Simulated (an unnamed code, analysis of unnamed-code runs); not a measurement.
## InS(100): segregation of V_S

How does the energy of V_S change with depth under the (100) face of InS? Model: a cell of 48 host atoms with 1 S taken out, a symmetric slab with vacuum.

Main program and level: unnamed code; plane-wave PAW DFT, PBEsol; a slab with vacuum, neutral defects.

### Step 1. Set-up

The cell holds 47 atoms: 24 In and 23 S. Cell: a = 9.414 Å, b = 10.651 Å, c = 23.000 Å, α = 90.0°, β = 90.0°, γ = 90.0°. It derives from InS (space group Pnnm), repeated 2×1×1. Vacuum lies along c. Nearest the centre at fractional (0.525, 0.660, 0.719): In12 at 2.38 Å, In34 at 2.48 Å, S23 at 3.44 Å, S46 at 3.69 Å, In10 at 3.77 Å, S22 at 3.83 Å, S44 at 3.97 Å, In9 at 4.02 Å.

Coordinates:

```xyz
47
Lattice="9.4139 0.0000 0.0000 0.0000 10.6511 0.0000 0.0000 0.0000 23.0000" Properties=species:S:1:pos:R:3
In    2.4503    3.9440    7.1731
In    2.2661    6.7074    7.1732
In    0.6276    1.2361    8.3786
In    4.0827    9.4171    8.3798
In    2.9985    4.0631   10.6778
In    1.7138    6.5878   10.6764
In    0.6437    1.2617   12.3149
In    4.0679    9.3889   12.3164
In    2.9747    4.0880   14.6167
In    1.7305    6.5609   14.6128
In    0.0922    1.3810   15.8175
In    4.6175    9.2688   15.8185
S     2.1218    1.7009    6.4569
S     2.5912    8.9510    6.4560
S     4.5894    3.6810    8.6210
S     0.1261    6.9696    8.6192
S     2.2448    1.6502   10.4229
S     2.4672    9.0010   10.4237
S     4.5962    3.6756   12.5729
S     0.1127    6.9750   12.5687
S     2.2322    1.6417   14.3717
S     2.4779    9.0065   14.3724
S     4.4633    3.6220   16.5425
S     0.2399    7.0267   16.5375
In    7.1534    3.9438    7.1746
In    6.9738    6.7079    7.1716
In    5.3358    1.2344    8.3817
In    8.7940    9.4158    8.3778
In    7.7040    4.0628   10.6753
In    6.4209    6.5883   10.6736
In    5.3509    1.2636   12.3191
In    8.7734    9.3880   12.3155
In    7.6912    4.0920   14.6116
In    6.4349    6.5591   14.6109
In    4.7984    1.3816   15.8216
In    9.3232    9.2686   15.8187
S     6.8275    1.7000    6.4581
S     7.3043    8.9498    6.4527
S     9.2939    3.6816    8.6194
S     4.8327    6.9712    8.6163
S     6.9521    1.6489   10.4263
S     7.1744    9.0013   10.4214
S     9.3055    3.6756   12.5674
S     4.8201    6.9750   12.5666
S     6.9395    1.6465   14.3768
S     7.1840    9.0055   14.3723
S     9.1860    3.6262   16.5328
```

The cell's shortest repeat is 9.4 Å.

### Step 2. The clean slab

The slab is cut stoichiometric, symmetric and without a dipole, at the in-plane lattice of the database's bulk structure, and all its atoms relax. Miller indices refer to pymatgen's conventional standard cell, whose axes can be ordered otherwise than in the space-group symbol.

The input, slab/input.yaml:

```yaml
crystal:
  lattice:
    - [4.706971, 0.0, 0.0]
    - [0.0, 10.651148, 0.0]
    - [0.0, 0.0, 23.0]
  atoms:
    - { symbol: In, position: [0.6257491, 0.3806566, 0.285058] }
    - { symbol: In, position: [0.3742509, 0.6193434, 0.285058] }
    - { symbol: In, position: [0.1257491, 0.1193434, 0.3710348] }
    - { symbol: In, position: [0.8742509, 0.8806566, 0.3710348] }
    - { symbol: In, position: [0.6257491, 0.3806566, 0.4570116] }
    - { symbol: In, position: [0.3742509, 0.6193434, 0.4570116] }
    - { symbol: In, position: [0.1257491, 0.1193434, 0.5429884] }
    - { symbol: In, position: [0.8742509, 0.8806566, 0.5429884] }
    - { symbol: In, position: [0.6257491, 0.3806566, 0.6289652] }
    - { symbol: In, position: [0.3742509, 0.6193434, 0.6289652] }
    - { symbol: In, position: [0.1257491, 0.1193434, 0.714942] }
    - { symbol: In, position: [0.8742509, 0.8806566, 0.714942] }
    - { symbol: S, position: [0.4612906, 0.1549786, 0.285058] }
    - { symbol: S, position: [0.5387094, 0.8450214, 0.285058] }
    - { symbol: S, position: [0.9612906, 0.3450214, 0.3710348] }
    - { symbol: S, position: [0.0387094, 0.6549786, 0.3710348] }
    - { symbol: S, position: [0.4612906, 0.1549786, 0.4570116] }
    - { symbol: S, position: [0.5387094, 0.8450214, 0.4570116] }
    - { symbol: S, position: [0.9612906, 0.3450214, 0.5429884] }
    - { symbol: S, position: [0.0387094, 0.6549786, 0.5429884] }
    - { symbol: S, position: [0.4612906, 0.1549786, 0.6289652] }
    - { symbol: S, position: [0.5387094, 0.8450214, 0.6289652] }
    - { symbol: S, position: [0.9612906, 0.3450214, 0.714942] }
    - { symbol: S, position: [0.0387094, 0.6549786, 0.714942] }
basis:
  ecutwfc: 420
  xc_grid: 2
hamiltonian:
  xc: pbesol
  pseudopotentials: { kind: paw, paw: { folder: soft_1 }, xc_functional: pbe }
kpoints:
  mp_grid: { grid: [2, 1, 1] }
scf:
  occupations: { method: fermi_dirac, width: 0.01 }
  max_iter: 100
relax:
  f_tol: 0.01
  max_steps: 100
  random_displacement: { amplitude: 0.03, seed: 8880 }
output:
  forces: true
  eigenvalues: true
```

Started as:

```console
> dft run input.yaml --threads 32 --pin off --max-ram 84787MiB --backend cuda --events-out ev --progress --plain --runs-dir out --max-vram 78GiB
```

Numbers of over 12 decimals in the logs are rounded to 6 here.

Output:

```text
[...]
Engine: dft, aarch64-unknown-linux-gnu
[...]
Pseudopotential: In, paw, valence charge 13, recommended cutoff 420 eV (normal), soft_1/In.paw
Pseudopotential: S, paw, valence charge 6, recommended cutoff 420 eV (normal), soft_1/S.paw
Functional definition: PBEsol
[...]
Crystal: 24 atoms, lattice volume = 1153.097 Å³
Basis set: ecut = 420 eV, 22513 PW (Γ), exchange–correlation on 64×144×320 points (8 copies of the dense FFT grid, shifted against one another)
Bands: 138, of which v1, the nominal top of the filled ones, is band 114 counted from 1 (113 counted from 0)
[...]
k-points: 2
[...]
Functional: x = pbesol(κ = 0.804, μ = 0.123457), c = pbesol(β = 0.046)
[...]
preconditioner: auto → Resta (q_TF=auto, 2.082 Å⁻¹)  ε∞=2.6  [insulator: Δε(μ)=1.252 eV  Ē_g=12.993 eV  σ=0.010 eV  W_gap=1.00  n_scr=182 (ndim 8)  ℏωp=16.5 eV  f_vac=0.442  D(μ)=0.00/eV (n_scr^D=0)   [...]
SCF iter   2: F=—  HF=-76933.562496 eV  |F-HF|=—  |Δ(HF+E_count)|=   4.53e-2  Δρ=2.19e-3  dr2=5.28e-2  ethr=9.88e-5  ⟨swp⟩=3.0  Hψ=488  notcnv=0  defer=37
[...]
SCF iter   6: F=-76933.553162 eV  HF=-76933.553164 eV  |F-HF|=1.70e-6  |Δ(HF+E_count)|=   2.91e-6  Δρ=3.96e-5  dr2=2.68e-5  ethr=4.39e-8  ⟨swp⟩=14.0  Hψ=1552  notcnv=0
SCF 2 converged in 6 iterations: F = -76933.553162 eV  dr2 = 2.68e-5
[...]
SCF 7 converged in 6 iterations: F = -76934.682205 eV  dr2 = 5.97e-8
[...]
relax step   7: F+E_penalty+E_count = -76934.68220503 eV  Δ(F+E_penalty+E_count) = -6.040e-4 eV  max|allowed force component| = 4.830e-3 eV/Å  Δτ_max = 0.0098 Å  (6 SCF iters, accepted)
SCF converged after 6 iterations
[...]
--- Relaxed structure (7 steps of the walk, 7 accepted, 0 SCFs on fresh bases) ---
[...]
```

Run time: 4 s. Hardware: 1 × NVIDIA GB200 with 32 threads of Arm Neoverse V2, shared host; peak memory 1.1 GiB.

The steps of the relaxation:

```tsv
step	energy less that of the first step (eV)	largest force component (eV/Å)
1	0.0000	1.6800
2	-1.2619	0.6219
3	-1.9033	0.4008
4	-2.2520	0.2273
5	-2.3816	0.0654
6	-2.3903	0.0243
7	-2.3909	0.0048
```

The atoms that moved most (Å, from the sites as typed, ahead of the random displacement, the mean shift of all atoms taken out):

```tsv
atom	dx	dy	dz	length
In2	0.467	0.156	0.568	0.752
In11	-0.467	0.156	-0.569	0.752
In12	0.467	-0.156	-0.568	0.752
In1	-0.467	-0.156	0.568	0.752
In5	0.009	-0.031	0.126	0.130
In8	-0.010	-0.031	-0.126	0.130
In6	-0.010	0.030	0.125	0.129
In7	0.009	0.030	-0.125	0.129
```

Final coordinates:

```xyz
24
Lattice="4.7070 0.0000 0.0000 0.0000 10.6511 0.0000 0.0000 0.0000 23.0000" Properties=species:S:1:pos:R:3
In    2.4807    3.8985    7.1208
In    2.2311    6.7524    7.1210
In    0.6145    1.2487    8.4163
In    4.0972    9.4023    8.4164
In    2.9570    4.0237   10.6334
In    1.7544    6.6270   10.6330
In    0.6036    1.3013   12.3596
In    4.1079    9.3493   12.3592
In    2.9683    4.0766   14.5761
In    1.7439    6.5742   14.5762
In    0.1273    1.4268   15.8713
In    4.5845    9.2241   15.8714
S     2.2066    1.5735    6.5267
S     2.5051    9.0774    6.5268
S     4.6218    3.7187    8.5918
S     0.0898    6.9321    8.5916
S     2.2564    1.5815   10.4647
S     2.4550    9.0692   10.4643
S     4.6103    3.7437   12.5279
S     0.1016    6.9071   12.5278
S     2.2683    1.6065   14.4007
S     2.4432    9.0443   14.4006
S     4.5598    3.7516   16.4661
S     0.1512    6.8989   16.4653
```

With the common shift taken out, atoms move by up to 0.75 Å from the bulk-cut sites, and by up to 0.57 Å along the normal.

On a dense mesh the slab's energy differs by 59 meV an atom, so the supercells take one more k-point along each vector.

### Step 3. Does the supercell reconstruct?

The clean supercell is relaxed from displaced atoms, since a reconstruction that only the larger cell allows would otherwise be counted to the defect.

The input, pristine.relax/input.yaml:

```yaml
crystal:
  lattice:
    - [9.413942, 0.0, 0.0]
    - [0.0, 10.651148, 0.0]
    - [0.0, 0.0, 23.0]
  atoms:
    - { symbol: In, position: [0.26351453, 0.36602001, 0.30960154] }
    - { symbol: In, position: [0.23699584, 0.63395516, 0.30960785] }
    - { symbol: In, position: [0.06527993, 0.11723392, 0.36592423] }
    - { symbol: In, position: [0.43522274, 0.88274905, 0.3659316] }
[... 38 atom lines left out ...]
    - { symbol: S, position: [0.98972637, 0.35147863, 0.54469257] }
    - { symbol: S, position: [0.51079675, 0.6484842, 0.54468708] }
    - { symbol: S, position: [0.74095404, 0.15083163, 0.62611755] }
    - { symbol: S, position: [0.75952746, 0.84913857, 0.62611317] }
    - { symbol: S, position: [0.98436793, 0.35222525, 0.71591663] }
    - { symbol: S, position: [0.51605633, 0.64771709, 0.71588363] }
basis:
  ecutwfc: 420
  xc_grid: 2
hamiltonian:
  xc: pbesol
  pseudopotentials: { kind: paw, paw: { folder: soft_1 }, xc_functional: pbe }
kpoints:
  mp_grid: { grid: [2, 2, 1] }
scf:
  occupations: { method: fermi_dirac, width: 0.01 }
  max_iter: 80
output:
  forces: true
relax:
  f_tol: 0.015
  max_steps: 80
  random_displacement: { amplitude: 0.05, seed: 8889 }
```

Output:

```text
[...]
Crystal: 48 atoms, lattice volume = 2306.194 Å³
Basis set: ecut = 420 eV, 45061 PW (Γ), exchange–correlation on 128×144×320 points (8 copies of the dense FFT grid, shifted against one another)
Bands: 276, of which v1, the nominal top of the filled ones, is band 228 counted from 1 (227 counted from 0)
[...]
k-points: 4
[...]
SCF iter   2: F=—  HF=-153866.428572 eV  |F-HF|=—  |Δ(HF+E_count)|=   1.83e-1  Δρ=2.59e-3  dr2=1.21e-1  ethr=1.75e-4  ⟨swp⟩=3.0  Hψ=1326  notcnv=0  defer=166
[...]
SCF iter   7: F=-153866.407426 eV  HF=-153866.407432 eV  |F-HF|=5.87e-6  |Δ(HF+E_count)|=   2.33e-5  Δρ=1.81e-5  dr2=1.43e-5  ethr=9.29e-9  ⟨swp⟩=4.0  Hψ=3812  notcnv=0
SCF 2 converged in 7 iterations: F = -153866.407426 eV  dr2 = 1.43e-5
[...]
SCF 5 converged in 7 iterations: F = -153866.803756 eV  dr2 = 1.81e-8
relax step   5: F+E_penalty+E_count = -153866.80375624 eV  Δ(F+E_penalty+E_count) = -8.495e-4 eV  max|allowed force component| = 3.738e-3 eV/Å  Δτ_max = 0.0128 Å  (7 SCF iters, accepted)
SCF converged after 7 iterations
[...]
--- Relaxed structure (5 steps of the walk, 5 accepted, 0 SCFs on fresh bases) ---
[...]
```

Run time: 5 s. Hardware: 1 × NVIDIA GB200 with 32 threads; peak memory 1.4 GiB.

Atoms end at most 0.18 Å from the small cell's positions, with the small cell's period kept: the change of k-points moves them, and the defects are built on these positions.

### Step 4. The defect, layer by layer

Each layer's defect is relaxed from random displacements, at more than one total moment, because the electrons or holes left behind may pair or not. Layer 1 is shown in full.

The input, layer1_M0.relax/input.yaml:

```yaml
crystal:
  lattice:
    - [9.413942, 0.0, 0.0]
    - [0.0, 10.651148, 0.0]
    - [0.0, 0.0, 23.0]
  atoms:
    - { symbol: In, position: [0.26028585, 0.37028933, 0.31187262] }
    - { symbol: In, position: [0.24071292, 0.62973839, 0.3118804] }
    - { symbol: In, position: [0.06666378, 0.11605651, 0.36428707] }
    - { symbol: In, position: [0.43368781, 0.88414006, 0.3643402] }
    - { symbol: In, position: [0.3185222, 0.38147149, 0.4642511] }
    - { symbol: In, position: [0.18205009, 0.61850613, 0.46419036] }
    - { symbol: In, position: [0.06837591, 0.11845855, 0.53542928] }
    - { symbol: In, position: [0.43211228, 0.88149357, 0.53549631] }
    - { symbol: In, position: [0.31598914, 0.38380466, 0.63550709] }
    - { symbol: In, position: [0.18382317, 0.61597979, 0.63533936] }
    - { symbol: In, position: [0.0097908, 0.12965508, 0.68771776] }
    - { symbol: In, position: [0.49049223, 0.87021735, 0.68776088] }
    - { symbol: S, position: [0.22538597, 0.15969497, 0.28073432] }
    - { symbol: S, position: [0.2752562, 0.84037913, 0.28069733] }
    - { symbol: S, position: [0.48750607, 0.34559871, 0.37482664] }
    - { symbol: S, position: [0.01339532, 0.65435621, 0.37474592] }
    - { symbol: S, position: [0.23845452, 0.15493221, 0.45316755] }
    - { symbol: S, position: [0.26207421, 0.84507689, 0.45320361] }
    - { symbol: S, position: [0.48823784, 0.34508994, 0.54664903] }
    - { symbol: S, position: [0.01197582, 0.65486351, 0.54646685] }
    - { symbol: S, position: [0.23711346, 0.15413072, 0.62485786] }
    - { symbol: S, position: [0.26321848, 0.84559092, 0.62488776] }
    - { symbol: S, position: [0.47411279, 0.340055, 0.71923896] }
    - { symbol: S, position: [0.02548628, 0.65971677, 0.71902279] }
    - { symbol: In, position: [0.75987286, 0.37027118, 0.31193721] }
    - { symbol: In, position: [0.74079289, 0.62977895, 0.31180854] }
    - { symbol: In, position: [0.56679606, 0.11589544, 0.36442211] }
    - { symbol: In, position: [0.93414121, 0.88401706, 0.36425165] }
    - { symbol: In, position: [0.8183656, 0.38143986, 0.46414241] }
    - { symbol: In, position: [0.68206202, 0.61855741, 0.46406939] }
    - { symbol: In, position: [0.56839849, 0.11863659, 0.53561231] }
    - { symbol: In, position: [0.93195457, 0.88140684, 0.53545862] }
    - { symbol: In, position: [0.81699622, 0.38418481, 0.63528527] }
    - { symbol: In, position: [0.68355157, 0.61581559, 0.63525786] }
    - { symbol: In, position: [0.50970733, 0.12971385, 0.68789361] }
    - { symbol: In, position: [0.9903657, 0.87019344, 0.68777033] }
    - { symbol: S, position: [0.72525106, 0.15961028, 0.28078804] }
    - { symbol: S, position: [0.77589747, 0.8402624, 0.28055323] }
    - { symbol: S, position: [0.98724582, 0.34565723, 0.37475522] }
    - { symbol: S, position: [0.51335765, 0.65450621, 0.37462242] }
    - { symbol: S, position: [0.73848988, 0.15481287, 0.45331913] }
    - { symbol: S, position: [0.76210892, 0.84509887, 0.45310638] }
    - { symbol: S, position: [0.98848457, 0.34508946, 0.54641012] }
    - { symbol: S, position: [0.51201213, 0.65485789, 0.54637329] }
    - { symbol: S, position: [0.73715657, 0.15458088, 0.62507885] }
    - { symbol: S, position: [0.76312176, 0.84549428, 0.62488321] }
    - { symbol: S, position: [0.97578337, 0.34045324, 0.71881815] }
basis:
  ecutwfc: 420
  xc_grid: 2
hamiltonian:
  xc: pbesol
  pseudopotentials: { kind: paw, paw: { folder: soft_1 }, xc_functional: pbe }
kpoints:
  mp_grid: { grid: [2, 2, 1] }
scf:
  occupations: { method: fermi_dirac, width: 0.01 }
  max_iter: 80
output:
  forces: true
relax:
  f_tol: 0.03
  max_steps: 90
  random_displacement: { amplitude: 0.05, seed: 8881 }
```

Output:

```text
[... repeated set-up lines and file paths are left out, and long positions are rounded to six places ...]
[...]
Crystal: 47 atoms, lattice volume = 2306.194 Å³
Basis set: ecut = 420 eV, 45061 PW (Γ), exchange–correlation on 128×144×320 points (8 copies of the dense FFT grid, shifted against one another)
Bands: 272, of which v1, the nominal top of the filled ones, is band 225 counted from 1 (224 counted from 0)
[...]
k-points: 4
[...]
relax step   7: F+E_penalty+E_count = -152980.81430477 eV  Δ(F+E_penalty+E_count) = -7.472e-2 eV  max|allowed force component| = 1.837e-1 eV/Å  Δτ_max = 0.1840 Å  (7 SCF iters, dr2 threshold 4.63e-6 e [...]
[...]
relax step  10: F+E_penalty+E_count = -152980.99322724 eV  Δ(F+E_penalty+E_count) = -7.476e-2 eV  max|allowed force component| = 2.210e-1 eV/Å  Δτ_max = 0.1942 Å  (5 SCF iters, dr2 threshold 7.74e-5 e [...]
[...]
relax step  16: F+E_penalty+E_count = -152981.07460410 eV  Δ(F+E_penalty+E_count) = -1.938e-3 eV  max|allowed force component| = 1.085e-2 eV/Å  Δτ_max = 0.0287 Å  (7 SCF iters, accepted)
[...]
--- Relaxed structure (16 steps of the walk, 14 accepted, 0 SCFs on fresh bases) ---
[...]
```

It took 15 s on 1 × NVIDIA GB200 with 32 threads; peak memory 1.5 GiB.

[end of part 1 of 2]

[Logs are printed without paths, hosts, clocks, repeated set-up lines and the standing remarks that a program may print on its own settings, such as how far it seeks lower states.]

[Hosts, paths, dates, database ids (printed as entryN), source tags and the programs' standing remarks are cut or masked in the printed files.]

[Maps of the electrostatic potential energy from the unnamed code leave out the sawtooth potential of an applied field or a dipole correction, so their vacuum need not be flat.]
